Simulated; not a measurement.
## Preparing Al2ZnS4 (Fd-3m) as a host crystal

Aim: the runs on the perfect crystal Al2ZnS4 (Fd-3m) that a defect calculation needs first.

Main program and level: unnamed code; plane-wave PAW DFT, PBEsol; relaxation of the defect-free supercell from random displacements, a test of the host's stability; PAW set soft_1.

### 1. The starting structure

The cell holds 56 atoms: 16 Al, 8 Zn and 32 S. Cell: a = 9.974 Å, b = 9.974 Å, c = 9.974 Å, α = 90.0°, β = 90.0°, γ = 90.0°.

### 2. Defect free supercell relaxed from displaced atoms

The input displaces the atoms at random before the relaxation, so that it can leave a symmetric saddle if there is one.

File pristine.rattled/input.yaml:

```yaml
crystal:
  lattice:
    - [9.9735165948, 0.0, 0.0]
    - [0.0, 9.9735165948, 0.0]
    - [0.0, 0.0, 9.9735165948]
  atoms:
    - { symbol: Al, position: [0.375, 0.375, 0.625] }
    - { symbol: Al, position: [0.375, 0.875, 0.125] }
    - { symbol: Al, position: [0.875, 0.375, 0.125] }
    - { symbol: Al, position: [0.875, 0.875, 0.625] }
    - { symbol: Al, position: [0.375, 0.125, 0.875] }
    - { symbol: Al, position: [0.375, 0.625, 0.375] }
    - { symbol: Al, position: [0.875, 0.125, 0.375] }
    - { symbol: Al, position: [0.875, 0.625, 0.875] }
    - { symbol: Al, position: [0.125, 0.125, 0.625] }
    - { symbol: Al, position: [0.125, 0.625, 0.125] }
    - { symbol: Al, position: [0.625, 0.125, 0.125] }
    - { symbol: Al, position: [0.625, 0.625, 0.625] }
    - { symbol: Al, position: [0.125, 0.375, 0.875] }
    - { symbol: Al, position: [0.125, 0.875, 0.375] }
    - { symbol: Al, position: [0.625, 0.375, 0.375] }
    - { symbol: Al, position: [0.625, 0.875, 0.875] }
    - { symbol: Zn, position: [0.25, 0.25, 0.25] }
    - { symbol: Zn, position: [0.25, 0.75, 0.75] }
    - { symbol: Zn, position: [0.75, 0.25, 0.75] }
    - { symbol: Zn, position: [0.75, 0.75, 0.25] }
    - { symbol: Zn, position: [0.0, 0.0, 0.0] }
    - { symbol: Zn, position: [0.0, 0.5, 0.5] }
    - { symbol: Zn, position: [0.5, 0.0, 0.5] }
    - { symbol: Zn, position: [0.5, 0.5, 0.0] }
    - { symbol: S, position: [0.3840740128, 0.1159259872, 0.1159259872] }
    - { symbol: S, position: [0.3840740128, 0.6159259872, 0.6159259872] }
    - { symbol: S, position: [0.8840740128, 0.1159259872, 0.6159259872] }
    - { symbol: S, position: [0.8840740128, 0.6159259872, 0.1159259872] }
    - { symbol: S, position: [0.3659259872, 0.3659259872, 0.8659259872] }
    - { symbol: S, position: [0.3659259872, 0.8659259872, 0.3659259872] }
    - { symbol: S, position: [0.8659259872, 0.3659259872, 0.3659259872] }
    - { symbol: S, position: [0.8659259872, 0.8659259872, 0.8659259872] }
    - { symbol: S, position: [0.3840740128, 0.3840740128, 0.3840740128] }
    - { symbol: S, position: [0.3840740128, 0.8840740128, 0.8840740128] }
    - { symbol: S, position: [0.8840740128, 0.3840740128, 0.8840740128] }
    - { symbol: S, position: [0.8840740128, 0.8840740128, 0.3840740128] }
    - { symbol: S, position: [0.3659259872, 0.1340740128, 0.6340740128] }
    - { symbol: S, position: [0.3659259872, 0.6340740128, 0.1340740128] }
    - { symbol: S, position: [0.8659259872, 0.1340740128, 0.1340740128] }
    - { symbol: S, position: [0.8659259872, 0.6340740128, 0.6340740128] }
    - { symbol: S, position: [0.1340740128, 0.3659259872, 0.6340740128] }
    - { symbol: S, position: [0.1340740128, 0.8659259872, 0.1340740128] }
    - { symbol: S, position: [0.6340740128, 0.3659259872, 0.1340740128] }
    - { symbol: S, position: [0.6340740128, 0.8659259872, 0.6340740128] }
    - { symbol: S, position: [0.1340740128, 0.1340740128, 0.8659259872] }
    - { symbol: S, position: [0.1340740128, 0.6340740128, 0.3659259872] }
    - { symbol: S, position: [0.6340740128, 0.1340740128, 0.3659259872] }
    - { symbol: S, position: [0.6340740128, 0.6340740128, 0.8659259872] }
    - { symbol: S, position: [0.1159259872, 0.3840740128, 0.1159259872] }
    - { symbol: S, position: [0.1159259872, 0.8840740128, 0.6159259872] }
    - { symbol: S, position: [0.6159259872, 0.3840740128, 0.6159259872] }
    - { symbol: S, position: [0.6159259872, 0.8840740128, 0.1159259872] }
    - { symbol: S, position: [0.1159259872, 0.1159259872, 0.3840740128] }
    - { symbol: S, position: [0.1159259872, 0.6159259872, 0.8840740128] }
    - { symbol: S, position: [0.6159259872, 0.1159259872, 0.8840740128] }
    - { symbol: S, position: [0.6159259872, 0.6159259872, 0.3840740128] }
basis:
  ecutwfc: 420
  xc_grid: 2
hamiltonian:
  xc: pbesol
  pseudopotentials: { kind: paw, paw: { folder: soft_1 }, xc_functional: pbe }
kpoints:
  mp_grid: { grid: [1, 1, 1] }
scf:
  occupations: { method: fermi_dirac, width: 0.01 }
  max_iter: 80
output:
  forces: true
relax:
  f_tol: 0.01
  max_steps: 120
  random_displacement: { amplitude: 0.08, seed: 8593 }
checkpoint:
  write: "../pristine.rattled.run"
  compress: false
  write_wavefunctions: false
  write_every: 100000
```

The run is started by

```
$ dft run input.yaml --threads 4 --pin off --max-ram 7536MiB --backend cpu --events-out ev --progress --plain --runs-dir out
```

Numbers of over 12 decimals in the logs are rounded to 6 here.

What it wrote:

```text
[... repeated set-up lines and file paths are left out, and long positions are rounded to six places ...]
Engine: dft, aarch64-unknown-linux-gnu
Pseudopotentials: kind: paw
Pseudopotential: Al, paw, valence charge 3, recommended cutoff 420 eV (normal), soft_1/Al.paw
Pseudopotential: Zn, paw, valence charge 12, recommended cutoff 420 eV (normal), soft_1/Zn.paw
Pseudopotential: S, paw, valence charge 6, recommended cutoff 420 eV (normal), soft_1/S.paw
Functional definition: PBEsol
  exchange = pbesol_x
  correlation = pbesol_c
Crystal: 56 atoms, lattice volume = 992.076 Å³
Basis set: ecut = 420 eV, 19381 PW (Γ), exchange–correlation on 144×144×144 points (8 copies of the dense FFT grid, shifted against one another)
Bands: 224, of which v1, the nominal top of the filled ones, is band 168 counted from 1 (167 counted from 0)
Symmetry: 1 space group operations
k-points: 1
Non-local potential: Al, projectors of the file, l = 0: 2, l = 1: 2, l = 2: 1
Non-local potential: Zn, projectors of the file, l = 0: 2, l = 1: 2, l = 2: 3, l = 3: 1
Non-local potential: S, projectors of the file, l = 0: 2, l = 1: 2, l = 2: 1
PAW form: soft (Blöchl's): semilocal exchange-correlation on the pseudo side does not see the compensation charge
PAW frozen core: Al, regenerated for the run's functional, and the local potential with it (the file was generated under x = pbe(κ = 0.804, μ = 0.219515), c = pbe(β = 0.066725))
PAW frozen core: Zn, regenerated for the run's functional, and the local potential with it (the file was generated under x = pbe(κ = 0.804, μ = 0.219515), c = pbe(β = 0.066725))
PAW frozen core: S, regenerated for the run's functional, and the local potential with it (the file was generated under x = pbe(κ = 0.804, μ = 0.219515), c = pbe(β = 0.066725))
PAW one-centre angular grid: Al, 110 points (default); XC on 64 Gauss nodes
PAW one-centre angular grid: Zn, 590 points (default); XC on 64 Gauss nodes
PAW one-centre angular grid: S, 110 points (default); XC on 64 Gauss nodes
Initial density: superposition of atomic densities (chi_scale 0.1, normalization cell, long waves kept (reshape's long-wave potential 0.09 eV rms))
Initial wavefunctions: pseudopotential atomic-orbital guess
Functional: x = pbesol(κ = 0.804, μ = 0.123457), c = pbesol(β = 0.046)
SCF iter   1: F=—  HF=-63018.768025 eV  |F-HF|=—  |Δ(HF+E_count)|=         —  Δρ=4.99e-2  dr2=1.85e1  ethr=3.10e-3  ⟨swp⟩=9.0  Hψ=1228  notcnv=0  defer=40
preconditioner: auto → Resta (q_TF=auto, 2.278 Å⁻¹)  ε∞=4.8  [insulator: Δε(μ)=2.545 eV  Ē_g=11.115 eV  σ=0.010 eV  W_gap=1.00  n_scr=202 (ndim 8)  ℏωp=21.6 eV  f_vac=0.000  D(μ)=0.00/eV (n_scr^D=0)  ε∞_Penn≈4.8]
SCF iter   2: F=—  HF=-63014.090760 eV  |F-HF|=—  |Δ(HF+E_count)|=    4.68e0  Δρ=2.03e-2  dr2=3.64e0  ethr=3.10e-3  ⟨swp⟩=2.0  Hψ=399  notcnv=0  defer=51
SCF iter   3: F=—  HF=-63013.198802 eV  |F-HF|=—  |Δ(HF+E_count)|=   8.92e-1  Δρ=1.26e-2  dr2=1.07e0  ethr=1.08e-3  ⟨swp⟩=2.0  Hψ=399  notcnv=0  defer=51
SCF iter   4: F=—  HF=-63012.885154 eV  |F-HF|=—  |Δ(HF+E_count)|=   3.14e-1  Δρ=4.31e-3  dr2=1.03e-1  ethr=3.17e-4  ⟨swp⟩=2.0  Hψ=314  notcnv=0  defer=51
SCF iter   5: F=—  HF=-63012.896936 eV  |F-HF|=—  |Δ(HF+E_count)|=   1.18e-2  Δρ=6.52e-4  dr2=4.84e-3  ethr=3.06e-5  ⟨swp⟩=2.0  Hψ=399  notcnv=0  defer=51
SCF iter   6: F=—  HF=-63012.898475 eV  |F-HF|=—  |Δ(HF+E_count)|=   1.54e-3  Δρ=4.50e-4  dr2=1.29e-3  ethr=1.44e-6  ⟨swp⟩=2.0  Hψ=314  notcnv=0  defer=51
SCF iter   7: F=—  HF=-63012.899407 eV  |F-HF|=—  |Δ(HF+E_count)|=   9.32e-4  Δρ=2.82e-4  dr2=5.40e-4  ethr=3.84e-7  ⟨swp⟩=2.0  Hψ=312  notcnv=0  defer=51
SCF iter   8: F=—  HF=-63012.899499 eV  |F-HF|=—  |Δ(HF+E_count)|=   9.23e-5  Δρ=7.10e-5  dr2=7.84e-5  ethr=1.61e-7  ⟨swp⟩=2.0  Hψ=271  notcnv=0  defer=51
SCF iter   9: F=—  HF=-63012.899539 eV  |F-HF|=—  |Δ(HF+E_count)|=   4.00e-5  Δρ=3.03e-5  dr2=6.35e-6  ethr=2.33e-8  ⟨swp⟩=2.0  Hψ=306  notcnv=0  defer=51
SCF iter  10: F=-63012.899541 eV  HF=-63012.899544 eV  |F-HF|=2.64e-6  |Δ(HF+E_count)|=   4.50e-6  Δρ=1.82e-5  dr2=1.76e-6  ethr=7.44e-10  ⟨swp⟩=5.0  Hψ=828  notcnv=0
SCF 1 converged in 10 iterations: F = -63012.899541 eV  dr2 = 1.76e-6
  greatest PAW one-centre occupation: 0.984 electrons in one spin orbital (limit 2), on the Zn atom at site 19 (counted from 0), in its partial waves of l = 2
relax step   1: F+E_penalty+E_count = -63012.89954092 eV  Δ(F+E_penalty+E_count) = +0.000e0 eV  max|allowed force component| = 1.160e0 eV/Å  Δτ_max = 0.0000 Å  (10 SCF iters, dr2 threshold 2.50e-6 eV, accepted)
[... the SCF cycles and remarks between the steps are left out from here to the last step ...]
relax step   2: F+E_penalty+E_count = -63014.08733972 eV  Δ(F+E_penalty+E_count) = -1.188e0 eV  max|allowed force component| = 5.707e-1 eV/Å  Δτ_max = 0.1116 Å  (6 SCF iters, dr2 threshold 8.41e-5 eV, accepted)
relax step   3: F+E_penalty+E_count = -63014.45531380 eV  Δ(F+E_penalty+E_count) = -3.680e-1 eV  max|allowed force component| = 1.825e-2 eV/Å  Δτ_max = 0.1207 Å  (6 SCF iters, dr2 threshold 2.04e-5 eV, accepted)
relax step   4: F+E_penalty+E_count = -63014.45531560 eV  Δ(F+E_penalty+E_count) = -1.807e-6 eV  max|allowed force component| = 1.823e-2 eV/Å  Δτ_max = 0.0000 Å  (4 SCF iters, accepted)
SCF iter   1: F=—  HF=-63014.454124 eV  |F-HF|=—  |Δ(HF+E_count)|=         —  Δρ=2.28e-4  dr2=3.17e-4  ethr=1.14e-6  ⟨swp⟩=3.0  Hψ=580  notcnv=0  defer=51
SCF iter   2: F=—  HF=-63014.454029 eV  |F-HF|=—  |Δ(HF+E_count)|=   9.54e-5  Δρ=1.22e-4  dr2=8.23e-5  ethr=9.43e-8  ⟨swp⟩=1.0  Hψ=258  notcnv=0  defer=51
SCF iter   3: F=—  HF=-63014.455796 eV  |F-HF|=—  |Δ(HF+E_count)|=   1.77e-3  Δρ=1.89e-5  dr2=3.34e-6  ethr=2.45e-8  ⟨swp⟩=2.0  Hψ=309  notcnv=0  defer=51
SCF iter   4: F=—  HF=-63014.455796 eV  |F-HF|=—  |Δ(HF+E_count)|=   3.54e-7  Δρ=1.59e-5  dr2=1.38e-6  ethr=9.95e-10  ⟨swp⟩=2.0  Hψ=339  notcnv=0  defer=51
SCF iter   5: F=-63014.455795 eV  HF=-63014.455795 eV  |F-HF|=5.32e-8  |Δ(HF+E_count)|=   5.82e-7  Δρ=3.12e-6  dr2=9.43e-8  ethr=2.98e-11  ⟨swp⟩=4.0  Hψ=977  notcnv=0
SCF 5 converged in 5 iterations: F = -63014.455795 eV  dr2 = 9.43e-8
relax step   5: F+E_penalty+E_count = -63014.45579498 eV  Δ(F+E_penalty+E_count) = -4.794e-4 eV  max|allowed force component| = 5.950e-4 eV/Å  Δτ_max = 0.0061 Å  (5 SCF iters, accepted)
SCF converged after 5 iterations
Free energy (F): -63014.455795 eV
Harris-Foulkes:  -63014.455795 eV  (|F-HF|=5.32e-8)
Internal energy: -63014.455795 eV  (E = F + TS)
E sigma→0 (E₀):  -63014.455795 eV
Fermi energy:    7.408210 eV
--- Per-component energies (eV) ---
  E_band       = 308.404339
  E_kinetic    = 5008.426922
  E_local      = -22163.979240  (includes V_loc(G=0)·N_el)
  E_nonlocal   = 7817.080428
  E_hartree    = 8467.958869
  E_xc         = -4072.985013
  E_vxc        = -3571.705663  (∫ρ·V_xc dr)
  E_paw        = -41136.064490  (= ΣΔE_a)
  E_vpaw       = -3717.344623  (= ΣTr[D̂ρ^β])
  E_aug_tail   = -0.001867  (compensation charges beyond the density's cutoff)
  E_ewald      = -16943.558856
  E_core_change = 8.667452  (= ΣΔE_core)
  E_smearing   = -0.000000  (= −TS)
  E_closure    = -0.000000  (closes the sum)
  Σ components = -63014.455795   (vs F -63014.455795, Δ=0.00e0)
--- Forces (eV/Å), atoms counted from 1 ---
  atom   1  Al     0.00016442     0.00005379    -0.00029092
  atom   2  Al    -0.00028972    -0.00002260    -0.00041602
  atom   3  Al    -0.00011469     0.00032518     0.00029724
  atom   4  Al     0.00030309    -0.00004819     0.00012199
  atom   5  Al    -0.00024145    -0.00000620     0.00032641
  atom   6  Al    -0.00001301    -0.00013539     0.00022304
  atom   7  Al     0.00002717    -0.00034637     0.00005782
  atom   8  Al    -0.00002966    -0.00019256     0.00027512
  atom   9  Al     0.00000748     0.00015671    -0.00021649
  atom  10  Al     0.00059535    -0.00003393     0.00007459
  atom  11  Al    -0.00002154     0.00058261     0.00004371
  atom  12  Al     0.00010042     0.00033305    -0.00014543
  atom  13  Al    -0.00006565    -0.00006976     0.00002811
  atom  14  Al    -0.00015967    -0.00033113     0.00016243
  atom  15  Al     0.00014620    -0.00018159     0.00033473
  atom  16  Al     0.00013052    -0.00014226     0.00028972
  atom  17  Zn     0.00012108     0.00010619     0.00024070
  atom  18  Zn    -0.00047635    -0.00008467    -0.00018277
  atom  19  Zn     0.00008900    -0.00019020    -0.00023178
  atom  20  Zn    -0.00023411    -0.00004605    -0.00031156
  atom  21  Zn    -0.00021127    -0.00006128     0.00022509
  atom  22  Zn    -0.00008799     0.00006136    -0.00020366
  atom  23  Zn    -0.00010731    -0.00004116    -0.00023117
  atom  24  Zn    -0.00016566    -0.00013888    -0.00053332
  atom  25  S      0.00014845    -0.00005862    -0.00001149
  atom  26  S     -0.00012852    -0.00012589     0.00005747
  atom  27  S      0.00011189     0.00036872    -0.00006728
  atom  28  S      0.00022032    -0.00002202     0.00014337
  atom  29  S     -0.00019010    -0.00022333    -0.00022307
  atom  30  S     -0.00013632    -0.00030663    -0.00010963
  atom  31  S      0.00018395    -0.00004617     0.00006257
  atom  32  S     -0.00045391    -0.00019687    -0.00005175
  atom  33  S      0.00004784     0.00001157    -0.00011600
  atom  34  S      0.00017072     0.00019824     0.00020093
  atom  35  S      0.00036739     0.00005869     0.00031519
  atom  36  S      0.00001209     0.00028382     0.00037345
  atom  37  S     -0.00001922    -0.00005155     0.00034000
  atom  38  S      0.00001629     0.00012419    -0.00017340
  atom  39  S      0.00011904    -0.00020086    -0.00004764
  atom  40  S     -0.00008237     0.00030990     0.00004135
  atom  41  S      0.00012105    -0.00031619     0.00024465
  atom  42  S     -0.00029752    -0.00008664    -0.00004070
  atom  43  S     -0.00007880     0.00008958    -0.00011227
  atom  44  S      0.00002442     0.00001943     0.00003697
  atom  45  S      0.00019105     0.00015498    -0.00015271
  atom  46  S      0.00007223    -0.00013090    -0.00006563
  atom  47  S     -0.00024588    -0.00011409     0.00001067
  atom  48  S     -0.00015937    -0.00001611    -0.00014584
  atom  49  S      0.00012359    -0.00012402    -0.00013442
  atom  50  S      0.00013315     0.00000535    -0.00000062
  atom  51  S      0.00006478     0.00042158     0.00010142
  atom  52  S     -0.00015686     0.00022972    -0.00021365
  atom  53  S      0.00017071     0.00018127    -0.00004585
  atom  54  S      0.00008504     0.00004996     0.00000400
  atom  55  S     -0.00004062    -0.00008053     0.00002965
  atom  56  S      0.00015927     0.00004734    -0.00018243
  max |Σ_I F_I| component: 2.04e-5 eV/Å
--- Relaxed structure (5 steps of the walk, 5 accepted, 0 SCFs on fresh bases) ---
  F+E_penalty+E_count = -63014.45579498 eV   max|allowed force component| = 5.950e-4 eV/Å
  atoms:
    - { symbol: Al, position: [0.374544, 0.374684, 0.625213] }
    - { symbol: Al, position: [0.374560, 0.874683, 0.125216] }
    - { symbol: Al, position: [0.874548, 0.374677, 0.125196] }
    - { symbol: Al, position: [0.874545, 0.874679, 0.625198] }
    - { symbol: Al, position: [0.374556, 0.124687, 0.875201] }
    - { symbol: Al, position: [0.374545, 0.624688, 0.375206] }
    - { symbol: Al, position: [0.874549, 0.124694, 0.375207] }
    - { symbol: Al, position: [0.874552, 0.624690, 0.875198] }
    - { symbol: Al, position: [0.124544, 0.124678, 0.625214] }
    - { symbol: Al, position: [0.124533, 0.624690, 0.125209] }
    - { symbol: Al, position: [0.624551, 0.124665, 0.125209] }
    - { symbol: Al, position: [0.624546, 0.624666, 0.625213] }
    - { symbol: Al, position: [0.124552, 0.374689, 0.875208] }
    - { symbol: Al, position: [0.124556, 0.874695, 0.375206] }
    - { symbol: Al, position: [0.624541, 0.374685, 0.375198] }
    - { symbol: Al, position: [0.624553, 0.874683, 0.875201] }
    - { symbol: Zn, position: [0.249546, 0.249682, 0.250201] }
    - { symbol: Zn, position: [0.249561, 0.749688, 0.750212] }
    - { symbol: Zn, position: [0.749548, 0.249684, 0.750209] }
    - { symbol: Zn, position: [0.749557, 0.749677, 0.250221] }
    - { symbol: Zn, position: [-0.000441, -0.000315, 0.000204] }
    - { symbol: Zn, position: [-0.000448, 0.499681, 0.500206] }
    - { symbol: Zn, position: [0.499560, -0.000311, 0.500217] }
    - { symbol: Zn, position: [0.499556, 0.499690, 0.000227] }
    - { symbol: S, position: [0.383713, 0.115519, 0.116042] }
    - { symbol: S, position: [0.383712, 0.615520, 0.616044] }
    - { symbol: S, position: [0.883707, 0.115514, 0.616044] }
    - { symbol: S, position: [0.883703, 0.615519, 0.116037] }
    - { symbol: S, position: [0.365392, 0.365528, 0.866051] }
    - { symbol: S, position: [0.365393, 0.865529, 0.366051] }
    - { symbol: S, position: [0.865382, 0.365527, 0.366039] }
    - { symbol: S, position: [0.865395, 0.865525, 0.866039] }
    - { symbol: S, position: [0.383705, 0.383848, 0.384371] }
    - { symbol: S, position: [0.383717, 0.883847, 0.884372] }
    - { symbol: S, position: [0.883710, 0.383850, 0.884361] }
    - { symbol: S, position: [0.883717, 0.883849, 0.384363] }
    - { symbol: S, position: [0.365383, 0.133848, 0.634367] }
    - { symbol: S, position: [0.365379, 0.633847, 0.134376] }
    - { symbol: S, position: [0.865387, 0.133845, 0.134367] }
    - { symbol: S, position: [0.865383, 0.633840, 0.634366] }
    - { symbol: S, position: [0.133710, 0.365521, 0.634371] }
    - { symbol: S, position: [0.133722, 0.865525, 0.134371] }
    - { symbol: S, position: [0.633714, 0.365510, 0.134369] }
    - { symbol: S, position: [0.633713, 0.865510, 0.634368] }
    - { symbol: S, position: [0.133716, 0.133851, 0.866047] }
    - { symbol: S, position: [0.133708, 0.633856, 0.366046] }
    - { symbol: S, position: [0.633716, 0.133847, 0.366044] }
    - { symbol: S, position: [0.633716, 0.633846, 0.866047] }
    - { symbol: S, position: [0.115382, 0.383851, 0.116045] }
    - { symbol: S, position: [0.115385, 0.883844, 0.616045] }
    - { symbol: S, position: [0.615380, 0.383832, 0.616039] }
    - { symbol: S, position: [0.615394, 0.883835, 0.116046] }
    - { symbol: S, position: [0.115383, 0.115525, 0.384373] }
    - { symbol: S, position: [0.115387, 0.615524, 0.884370] }
    - { symbol: S, position: [0.615389, 0.115518, 0.884371] }
    - { symbol: S, position: [0.615381, 0.615518, 0.384374] }
```

It took 64 s on 4 threads of Arm Neoverse N1, shared host; peak memory 1 GiB; 2.6 min of CPU time.

The steps of the relaxation:

| step | energy less that of the first step (eV) | largest force component (eV/Å) |
| --- | --- | --- |
| 1 | 0.0000 | 1.1597 |
| 2 | -1.1878 | 0.5707 |
| 3 | -1.5558 | 0.0182 |
| 4 | -1.5558 | 0.0182 |
| 5 | -1.5563 | 0.0006 |

The relaxation ends 28 meV an atom lower than the displaced start, with a largest force component of 6.0e-4 eV/Å.

### 3. What came out

| Quantity | Value |
| --- | --- |
| symmetric supercell less the displaced and relaxed one | 0.000 eV |

**Reading.** The energy fell by 1.556 eV from the randomly displaced start; the atoms end within 0.005 Å of the sites as typed, once the mean shift is taken out. The displaced cell ends within 0.01 eV of the symmetric one, so no lower structure shows in this supercell. All at zero temperature.

[Logs are printed without paths, hosts, clocks, repeated set-up lines and the standing remarks that a program may print on its own settings, such as how far it seeks lower states.]

[Hosts, paths, dates, database ids (printed as entryN), source tags and the programs' standing remarks are cut or masked in the printed files.]

[Runs of the host that timed out are not shown.]

[For some hosts the program warned that the k-mesh of the response run may be too coarse for force constants and the static dielectric constant; such warnings are not always shown.]
